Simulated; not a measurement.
# TlS (Pm-3m): a soft mode frozen in

Aim: this structure of TlS (Pm-3m) is to be tested for unstable modes, and one is followed downhill.

Calculated with an electronic-structure code; DFT LDA, scalar-relativistic, plane waves, norm-conserving pseudopotentials.

## 1. Set-up

Symmetry: Pm-3m, No. 221, cubic system. The conventional cell has a = 3.475 Å, b = 3.475 Å, c = 3.475 Å, α = 90.00°, β = 90.00°, γ = 90.00°. Tl has 8 S at 3.01 Å nearest. S has 8 Tl at 3.01 Å nearest. Farther neighbours and most contacts between anions are not listed.

## 2. Phonons on a q mesh

The cell comes from relaxations at this level that are not shown. Stability and thermal properties need the whole zone. Linear response on a 4×4×4 q mesh gives force constants as far as a supercell of that size would.

input.yaml

```yaml
crystal:
  lattice:
    - [3.4754270831, 0.0, 0.0]
    - [0.0, 3.4754270831, 0.0]
    - [0.0, 0.0, 3.4754270831]
  atoms:
    - { symbol: Tl, position: [0.5, 0.5, 0.5] }
    - { symbol: S, position: [0.0, 0.0, 0.0] }
kpoints:
  mp_grid: { grid: [12, 12, 12] }
hamiltonian:
  xc: lda
  pseudopotentials: { kind: nc }
scf:
  occupations: { method: methfessel_paxton, width: 0.15 }
output:
  eigenvalues: true
phonons:
  method: dfpt
  qmesh: [4, 4, 4]
  temperatures: { t_max: 1000, t_step: 50 }
  qpath:
    path:
      - [[0.0, 0.0, 0.0], [0.0, 0.5, 0.0], [0.5, 0.5, 0.0], [0.0, 0.0, 0.0], [0.5, 0.5, 0.5], [0.0, 0.5, 0.0]]
      - [[0.5, 0.5, 0.5], [0.5, 0.5, 0.0]]
    npoints: 10
```

On the command line:

```bash
$ dft run input.yaml --threads 4 --pin off --max-ram 7168MiB --backend cpu --events-out ev --progress --plain --runs-dir out
```

The program printed:

```text
Engine: dft, aarch64-unknown-linux-gnu
Pseudopotentials: kind: nc
Pseudopotential: Tl, nc, valence charge 13, recommended cutoff 843.552974 eV (normal), Tl.nc.paw (PseudoDojo's, or run here from an input of PseudoDojo's: the run reads no file of this project's for it)
Pseudopotential: S, nc, valence charge 6, recommended cutoff 734.707429 eV (normal), S.nc.paw (PseudoDojo's, or run here from an input of PseudoDojo's: the run reads no file of this project's for it)
Functional definition: SPW92
  exchange = slater_x
  correlation = pw_c
Crystal: 2 atoms, lattice volume = 41.978 Å³
Basis set: ecut = 843.552974 eV, 2325 PW (Γ), exchange–correlation on 72×72×72 points (8 copies of the dense FFT grid, shifted against one another)
Bands: 14, of which v1, the nominal top of the filled ones, is band 10 counted from 1 (9 counted from 0)
Symmetry: 48 space group operations
k-points: 84 of 1728
Non-local potential: Tl, projectors of the file, l = 0: 2, l = 1: 2, l = 2: 2
Non-local potential: S, projectors of the file, l = 0: 2, l = 1: 2, l = 2: 2
Initial density: superposition of atomic densities (chi_scale 0.1, normalization cell, long waves kept (reshape's long-wave potential 0.00 eV rms))
Initial wavefunctions: pseudopotential atomic-orbital guess
Functional: x = slater, c = lda
SCF iter   1: F=—  HF=-1952.048578 eV  |F-HF|=—  |Δ(HF+E_count)|=         —  Δρ=1.80e-2  dr2=1.24e-1  ethr=3.10e-3  ⟨swp⟩=6.5  Hψ=7677  notcnv=0
preconditioner: auto → none  [metal: Δε(μ)=0.034 eV  Ē_g=13.921 eV  σ=0.150 eV  W_gap=0.19  n_scr=6 (ndim 8)  ℏωp=25.0 eV  f_vac=0.000  D(μ)=1.34/eV (n_scr^D=6)  sad-step TF]
SCF iter   2: F=—  HF=-1952.015965 eV  |F-HF|=—  |Δ(HF+E_count)|=   3.26e-2  S|Δr|=    0.00e0  Δρ=8.42e-3  dr2=2.55e-2  ethr=6.55e-4  ⟨swp⟩=1.0  Hψ=1849  notcnv=0
SCF iter   3: F=—  HF=-1952.009236 eV  |F-HF|=—  |Δ(HF+E_count)|=   6.73e-3  S|Δr|=    0.00e0  Δρ=1.19e-3  dr2=5.18e-4  ethr=1.34e-4  ⟨swp⟩=2.4  Hψ=1861  notcnv=0
SCF iter   4: F=—  HF=-1952.009081 eV  |F-HF|=—  |Δ(HF+E_count)|=   1.55e-4  S|Δr|=    0.00e0  Δρ=3.15e-4  dr2=5.55e-5  ethr=2.73e-6  ⟨swp⟩=2.0  Hψ=1654  notcnv=0
SCF iter   5: F=—  HF=-1952.009064 eV  |F-HF|=—  |Δ(HF+E_count)|=   1.66e-5  S|Δr|=    0.00e0  Δρ=4.60e-5  dr2=8.73e-7  ethr=2.92e-7  ⟨swp⟩=2.1  Hψ=1627  notcnv=0
SCF iter   6: F=—  HF=-1952.009065 eV  |F-HF|=—  |Δ(HF+E_count)|=   6.01e-7  S|Δr|=    0.00e0  Δρ=7.27e-6  dr2=8.08e-9  ethr=4.60e-9  ⟨swp⟩=2.5  Hψ=1980  notcnv=0
SCF iter   7: F=—  HF=-1952.009065 eV  |F-HF|=—  |Δ(HF+E_count)|=  6.89e-10  S|Δr|=    0.00e0  Δρ=4.76e-7  dr2=5.45e-11  ethr=4.26e-11  ⟨swp⟩=2.5  Hψ=2042  notcnv=0
SCF iter   8: F=-1952.009065 eV  HF=-1952.009065 eV  |F-HF|=4.55e-13  |Δ(HF+E_count)|=  1.07e-11  S|Δr|=    0.00e0  Δρ=2.24e-8  dr2=1.12e-13  ethr=1.00e-12  ⟨swp⟩=9.2  Hψ=7472  notcnv=0
SCF 1 converged in 8 iterations: F = -1952.009065 eV  dr2 = 1.12e-13
phonons: the bands overlap, so this run is a metal and interpolates without the dipole-dipole term. If the crystal is really an insulator or semiconductor, its LO-TO splitting is missing
NSCF: frozen V_eff on 84 k-points
WARN: eigensolver did not converge in 17 slots of this pass, the one above among them; of largest residual over every band (k=75): 1 band(s) unlocked (lowest unlocked band 13, counted from 0; max residual 3.66e-2 eV among the unlocked bands, 3.66e-2 eV over every band); of lowest unlocked band (k=1): band 13
NSCF: frozen V_eff on 196 k-points
DFPT response loops at q = (0, 0, 0) (fractional): preconditioner auto → Kerker (q_TF=auto, 2.391 Å⁻¹) (partly filled bands, converged f_vac=0.000); β = 1.00, the filter's whole step (`scf.mixing.beta` (0.50) is not read by the response loops under this deck's `scf.mixing.preconditioner`; to damp them name `kerker` or `kerker_dos`, under which they read `scf.mixing.beta`, and type it under 1.00, their step now; both keys bind the ground state too); Broyden in place of MSR1
NSCF: frozen V_eff on 1176 k-points
DFPT response loops at q = (0, 0, 0.25) (fractional): mixed as the last ones told, above
NSCF: frozen V_eff on 686 k-points
DFPT response loops at q = (0, 0, -0.5) (fractional): mixed as the last ones told, above
NSCF: frozen V_eff on 2016 k-points
DFPT response loops at q = (0, 0.25, 0.25) (fractional): mixed as the last ones told, above
NSCF: frozen V_eff on 1176 k-points
DFPT response loops at q = (0, 0.25, -0.5) (fractional): mixed as the last ones told, above
NSCF: frozen V_eff on 686 k-points
DFPT response loops at q = (0, -0.5, -0.5) (fractional): mixed as the last ones told, above
NSCF: frozen V_eff on 1872 k-points
DFPT response loops at q = (0.25, 0.25, 0.25) (fractional): mixed as the last ones told, above
NSCF: frozen V_eff on 2016 k-points
DFPT response loops at q = (0.25, 0.25, -0.5) (fractional): mixed as the last ones told, above
NSCF: frozen V_eff on 1176 k-points
DFPT response loops at q = (0.25, -0.5, -0.5) (fractional): mixed as the last ones told, above
NSCF: frozen V_eff on 392 k-points
DFPT response loops at q = (-0.5, -0.5, -0.5) (fractional): mixed as the last ones told, above
SCF converged after 8 iterations
Stability not checked: this state was not tested for a lower state beside it, because cold or Methfessel-Paxton smearing, or corrected tetrahedra, fill the levels in a way that the test cannot read (fill_not_monotonic; see scf.lower_state_search)
Free energy (F): -1952.009065 eV
Harris-Foulkes:  -1952.009065 eV  (|F-HF|=4.55e-13)
Internal energy: -1952.008044 eV  (E = F + TS)
E sigma→0 (E₀):  -1952.008810 eV
Entropy (-TS):   -0.001021 eV (-0.510 meV/atom)
Fermi energy:    9.698685 eV
--- Per-component energies (eV) ---
  E_band       = 36.346974
  E_kinetic    = 960.582042
  E_local      = -887.962983  (includes V_loc(G=0)·N_el)
  E_nonlocal   = -245.827711
  E_hartree    = 287.539207
  E_xc         = -602.213426
  E_vxc        = -365.522792  (∫ρ·V_xc dr)
  E_ewald      = -1464.125174
  E_smearing   = -0.001021  (= −TS)
  E_closure    = -0.000000  (closes the sum)
  Σ components = -1952.009065   (vs F -1952.009065, Δ=0.00e0)
--- Band table (eV; the first three rows and the last of 84) ---
  k-point 0: bands = [... 6 lower, 5.7504, 8.4466, 8.4466, 8.4466, 16.3605, 16.3605, 19.5646, 19.5646]
  k-point 1: bands = [... 6 lower, 5.4450, 8.5166, 8.5166, 8.6265, 16.3841, 16.4735, 19.2328, 19.2328]
  k-point 2: bands = [... 6 lower, 4.7354, 8.7156, 8.7156, 9.0294, 16.2982, 16.4517, 18.4427, 18.4427]
  k-point 83: bands = [... 6 lower, 7.7564, 7.7731, 7.7731, 7.7731, 10.6815, 10.6815, 10.6815, 26.1074]
--- Phonons (Γ-DFPT): 2 representative perturbations + reference (Σ response iterations 4) ---
  ASR residual: 7.164e-5 → 0.000e0 eV/Å²; symmetrization residual: 1.541e-6 eV/Å²
  ASR residual per site (eV/Å²): 5.40e-5 7.16e-5
  Γ frequencies (cm⁻¹): 0.00 0.00 0.00 64.47 64.47 64.47
--- Phonons (arbitrary-q DFPT): 10 irreducible q on the 4×4×4 mesh ---
  q = [0.0000, 0.0000, 0.0000] (star 1, of the zone-centre solve; hermiticity 7.28e-6, symmetrization 5.65e-14): -0.00 -0.00 0.00 64.47 64.47 64.47
  q = [0.0000, 0.0000, 0.2500] (star 6, 4 solved perturbations in 1848 linear systems a pass and spin channel, the states on 588 of 1728 k-point pairs; hermiticity 4.94e-7, symmetrization 1.96e-12, the responses' own estimated error 7.2e-5 eV/Å²): -52.18 -52.18 24.35 24.35 64.47 141.98
  q = [0.0000, 0.0000, -0.5000] (star 3, 4 solved perturbations in 1078 linear systems a pass and spin channel, the states on 343 of 1728 k-point pairs; hermiticity 2.99e-13, symmetrization 1.37e-12, the responses' own estimated error 7.3e-5 eV/Å²): -50.21 -50.21 25.64 25.64 89.45 147.34
  q = [0.0000, 0.2500, 0.2500] (star 12, 4 solved perturbations in 3108 linear systems a pass and spin channel, the states on 1008 of 1728 k-point pairs; hermiticity 6.80e-7, symmetrization 1.65e-12, the responses' own estimated error 7.1e-5 eV/Å²): -104.79 20.31 48.51 67.57 118.01 156.59
  q = [0.0000, 0.2500, -0.5000] (star 12, 6 solved perturbations on 588 of 1728 k-point pairs; hermiticity 6.76e-7, symmetrization 5.82e-14, the responses' own estimated error 7.0e-5 eV/Å²): -109.02 18.01 49.32 79.64 145.76 163.54
  q = [0.0000, -0.5000, -0.5000] (star 3, 4 solved perturbations in 1078 linear systems a pass and spin channel, the states on 343 of 1728 k-point pairs; hermiticity 9.28e-7, symmetrization 1.02e-12, the responses' own estimated error 7.8e-5 eV/Å²): -129.75 -12.35 65.83 65.83 195.79 195.79
  q = [0.2500, 0.2500, 0.2500] (star 8, 2 solved perturbations on 936 of 1728 k-point pairs; hermiticity 5.85e-7, symmetrization 3.50e-12, the responses' own estimated error 7.2e-5 eV/Å²): 51.86 51.86 62.83 114.07 148.19 148.19
  q = [0.2500, 0.2500, -0.5000] (star 12, 4 solved perturbations in 3108 linear systems a pass and spin channel, the states on 1008 of 1728 k-point pairs; hermiticity 6.69e-7, symmetrization 8.48e-13, the responses' own estimated error 7.6e-5 eV/Å²): 46.06 55.82 75.09 131.12 133.09 167.38
  q = [0.2500, -0.5000, -0.5000] (star 6, 4 solved perturbations in 1848 linear systems a pass and spin channel, the states on 588 of 1728 k-point pairs; hermiticity 8.22e-7, symmetrization 1.87e-12, the responses' own estimated error 7.7e-5 eV/Å²): 52.40 69.02 69.02 134.13 182.98 182.98
  q = [-0.5000, -0.5000, -0.5000] (star 1, 2 solved perturbations on 196 of 1728 k-point pairs; hermiticity 1.36e-12, symmetrization 1.36e-12, the responses' own estimated error 7.0e-5 eV/Å²): 72.38 72.38 72.38 183.81 183.81 183.81
  sum rule: each row above includes the acoustic sum rule's correction from the zone centre's row sums; it moved no ω² by more than (0.78 cm⁻¹)²
  mesh force constants: q→R imaginary residual 2.02e-18; ASR residual 7.164e-5 → 0.000e0 eV/Å²; symmetrization residual 1.554e-15 eV/Å²
  interpolated dispersion: 62 rows × 6 modes
  density of states and harmonic sums: on the 20×20×20 q-mesh, interpolated from the force constants of a 4×4×4 supercell (no non-analytic term)
  largest difference from the sums on the solved wave vectors: F 6.13e-2 eV, S 7.51e-5 and C_V 2.21e-5 eV/K
  zero-point energy: 0.029769 eV/cell   skipped modes (ω ≤ 0): 197, of them read as no rigid motion or as one in doubt: 194 (6.360e-1 modes/cell left out, lowest -129.75 cm⁻¹)   left out of the sums: 1.06e-1 of the cell's modes: C_V's classical limit lies that fraction below 3 k_B per atom; for a crystal, a wire or a layer, F and S can be off by more, and a phonons.interpolated_qmesh denser along its periods is the remedy for the sampling
```

The job ended after 5.9 min (4 threads of Arm Neoverse V2, shared host; peak memory 3.1 GiB; 23 min of CPU time).

In the SCF lines HF is the Harris–Foulkes energy and dr2 the Hartree energy of the density residual, in eV; the loop may stop once dr2 is under the threshold and the program's other checks hold. Hψ counts applications of the Hamiltonian.

This step gave:

```yaml
volume_per_atom: 20.99 Å³
gap_on_the_k_mesh: 0 eV
sum_rule_residual_before_enforcement: 7.16e-5 eV/Å²
lowest_frequency_on_the_path: -129.8 cm⁻¹
point_group: m-3m
highest_frequency_on_the_path_or_at_a_solved_wavevector: 195.8 cm⁻¹
highest_optical_mode_at_the_zone_centre_no_lo_to_term: 64.47 cm⁻¹
lowest_optical_zone_centre_mode: 64.47 cm⁻¹
lowest_mode_on_the_q_mesh_acoustic_modes_at_gamma_apart: -129.8 cm⁻¹
```

Frequencies (cm⁻¹) solved at each irreducible wavevector; negative means imaginary. Frequencies by wavevector, by row:

```
q in reciprocal lattice units  star  mode 1  mode 2  mode 3  mode 4  mode 5  mode 6
                        0 0 0     1       0       0       0    64.5    64.5    64.5
                     0 0 0.25     6   -52.2   -52.2    24.4    24.4    64.5     142
                     0 0 -0.5     3   -50.2   -50.2    25.6    25.6    89.5   147.3
                  0 0.25 0.25    12  -104.8    20.3    48.5    67.6     118   156.6
                  0 0.25 -0.5    12    -109      18    49.3    79.6   145.8   163.5
                  0 -0.5 -0.5     3  -129.8   -12.3    65.8    65.8   195.8   195.8
               0.25 0.25 0.25     8    51.9    51.9    62.8   114.1   148.2   148.2
               0.25 0.25 -0.5    12    46.1    55.8    75.1   131.1   133.1   167.4
               0.25 -0.5 -0.5     6    52.4      69      69   134.1     183     183
               -0.5 -0.5 -0.5     1    72.4    72.4    72.4   183.8   183.8   183.8
```

Interpolated from a 4×4×4 q mesh. Phonon branches along the path, in cm⁻¹:

```
    point  branch 1  branch 2  branch 3  branch 4  branch 5  branch 6
        Γ         0         0         0        64        64        64
  halfway       -52       -52        24        24        64       142
        X       -50       -50        26        26        89       147
  halfway      -109        18        49        80       146       164
        M      -130       -12        66        66       196       196
  halfway      -105        20        48        68       118       157
        Γ         0         0         0        64        64        64
  halfway        52        52        63       114       148       148
        R        72        72        72       184       184       184
  halfway        46        56        75       131       133       167
        X       -50       -50        26        26        89       147
jump to R        72        72        72       184       184       184
  halfway        52        69        69       134       183       183
        M      -130       -12        66        66       196       196
```

The phonon branches as a text plot (rows in cm⁻¹):

```
    189 |             ****                    ***         *  ****
    175 |           **   ****              ***   ***       **
    162 |          **     *  *           ***      * **      *
    148 |   *******                     *          *  ****
    135 |                  ** *        * **         *        *
    121 |          *         * *
    108 |  *                         ** *            *
     94 | *    ****           * *                       **
     80 |     *   ***          *    *  *            ****
     67 |*  **       ********** ****    ************  *   *******
     53 | *         **    **** * * * ******        ***      **
     40 |  *      **          * *   ****            ****
     26 | * ********         ****  **                 ****    **
     13 |*          **   ****    * *
     -1 |*            *          **                             *
    -14 | *            **                                     *
    -28 |  *     *              *
    -42 |                                               *
    -55 |   ******             *                         *
    -69 |
    -82 |         *           *
    -96 |          *                                           *
   -109 |                  ***
   -123 |           *******                                     *
         Γ      X      M          Γ            R        X|R     M
```

Symmetry leaves 10 wavevectors to solve. The lowest mode among them, the acoustic zeros apart, lies at q = (0, -0.5, -0.5) and is imaginary, 129.8i cm⁻¹, so the energy falls along it.

## 3. The mode frozen in, largest atomic shift 0 Å

The mode followed lies at q = (0, 0.25, -0.5) with frequency 109.0i cm⁻¹, one of the unstable modes though not the softest. At small amplitude the distorted cell has space group no. 67 by a symmetry search on the positions. The undistorted cell that holds it gives the zero of energy on the same k mesh.

System of this step: TlS. Symmetry: Pm-3m, No. 221, cubic system. Conventional cell: a = 3.475 Å, b = 3.475 Å, c = 3.475 Å, α = 90.00°, β = 90.00°, γ = 90.00°. Nearest to Tl lie 8 S at 3.01 Å. Nearest to S lie 8 Tl at 3.01 Å. Farther neighbours and most contacts between anions are not listed.

input.yaml

```yaml
crystal:
  lattice:
    - [-3.4754270831, 0.0, 0.0]
    - [0.0, 0.0, -6.9508541661]
    - [0.0, -6.9508541661, -3.4754270831]
  atoms:
    - { symbol: Tl, position: [0.5, 0.625, 0.25] }
    - { symbol: Tl, position: [0.5, 0.125, 0.25] }
    - { symbol: Tl, position: [0.5, 0.375, 0.75] }
    - { symbol: Tl, position: [0.5, 0.875, 0.75] }
    - { symbol: S, position: [0.0, 0.75, 0.5] }
    - { symbol: S, position: [0.0, 0.25, 0.5] }
    - { symbol: S, position: [0.0, 0.5, 1.0] }
    - { symbol: S, position: [0.0, 1.0, 1.0] }
kpoints:
  mp_grid: { grid: [10, 6, 6] }
hamiltonian:
  xc: lda
  pseudopotentials: { kind: nc }
scf:
  occupations: { method: methfessel_paxton, width: 0.15 }
output:
  forces: true
  stress: true
  eigenvalues: true
```

The program printed:

```text
[...]
Crystal: 8 atoms, lattice volume = 167.913 Å³
Basis set: ecut = 843.552974 eV, 9333 PW (Γ)
Bands: 46, of which v1, the nominal top of the filled ones, is band 38 counted from 1 (37 counted from 0)
Symmetry: 32 space group operations
[...]
k-points: 78 of 360
[...]
k-point 0: bands = [... 34 lower, 9.0826, 9.7189, 9.7210, 9.7247, 9.7247, 11.6147, 11.9372, 14.1978, ... 4 higher]
  k-point 1: bands = [... 34 lower, 9.6121, 9.6142, 9.7229, 9.7264, 10.2925, 10.8644, 12.8594, 13.3378, ... 4 higher]
  k-point 2: bands = [... 34 lower, 9.3431, 9.3451, 9.7215, 9.7277, 10.1356, 11.2366, 12.4541, 14.0674, ... 4 higher]
  k-point 77: bands = [... 34 lower, 8.5872, 8.6596, 8.6858, 9.0691, 9.0910, 9.6544, 12.5128, 13.0789, ... 4 higher]
[key lines of the parts left out:]
SCF converged after 6 iterations
Free energy (F): -7808.003330 eV
Fermi energy:    9.724221 eV
P = ⅓ Tr σ = 0.0003 GPa (0.003 kbar)
```

The job ended after 20 s (4 threads; peak memory 1.3 GiB; 81 s of CPU time).

This step gave:

```yaml
pressure: 3.36e-4 GPa
energy_from_the_undistorted_cell: 0 meV/atom
```

The run ends at a pressure of 0.00 GPa.

## 4. The mode frozen in, largest atomic shift 0.45 Å

The atoms are moved along the unstable eigenvector, the largest shift by 0.45 Å, with the cell fixed.

Edit input.yaml of step 3 so:

```diff
@@ -10,4 +10,4 @@
     - { symbol: Tl, position: [0.5, 0.875, 0.75] }
-    - { symbol: S, position: [0.0, 0.75, 0.5] }
-    - { symbol: S, position: [0.0, 0.25, 0.5] }
+    - { symbol: S, position: [0.1294804895, 0.75, 0.5] }
+    - { symbol: S, position: [-0.1294804895, 0.25, 0.5] }
     - { symbol: S, position: [0.0, 0.5, 1.0] }
```

The program printed:

```text
[...]
Crystal: 8 atoms, lattice volume = 167.913 Å³
Basis set: ecut = 843.552974 eV, 9333 PW (Γ)
Bands: 46, of which v1, the nominal top of the filled ones, is band 38 counted from 1 (37 counted from 0)
Symmetry: 8 space group operations
[...]
k-points: 78 of 360
[...]
k-point 0: bands = [... 34 lower, 9.2070, 9.4168, 9.6090, 9.6708, 9.8239, 11.8268, 12.1454, 14.1278, ... 4 higher]
  k-point 1: bands = [... 34 lower, 9.4482, 9.5062, 9.6140, 9.8239, 10.4003, 11.1496, 13.0086, 13.3166, ... 4 higher]
  k-point 2: bands = [... 34 lower, 9.2632, 9.5107, 9.5368, 9.8237, 10.5479, 11.4242, 12.4590, 14.1552, ... 4 higher]
  k-point 77: bands = [... 34 lower, 8.2851, 8.4448, 8.8844, 9.1446, 9.4485, 9.6994, 12.4524, 12.7671, ... 4 higher]
[key lines of the parts left out:]
SCF converged after 8 iterations
Free energy (F): -7808.125787 eV
Fermi energy:    9.895414 eV
P = ⅓ Tr σ = 1.3539 GPa (13.539 kbar)
```

Wall time 19 s (4 threads); peak memory 1.3 GiB; 76 s of CPU time.

This step gave:

| Quantity | Value |
| --- | --- |
| pressure | 1.354 GPa |
| energy from the undistorted cell | -15.49 meV/atom |

The energy, extrapolated to zero smearing, is -15.49 meV/atom against the undistorted cell.

The run ends at a pressure of 1.35 GPa, with forces up to 0.51 eV/Å.

(Part 1 of 2 ends here.)

[Logs are printed without paths, hosts, clocks, repeated set-up lines and the standing remarks that a program may print on its own settings, such as how far it seeks lower states.]

[Hosts, paths, dates, database ids (printed as entryN), source tags and the programs' standing remarks are cut or masked in the printed files.]
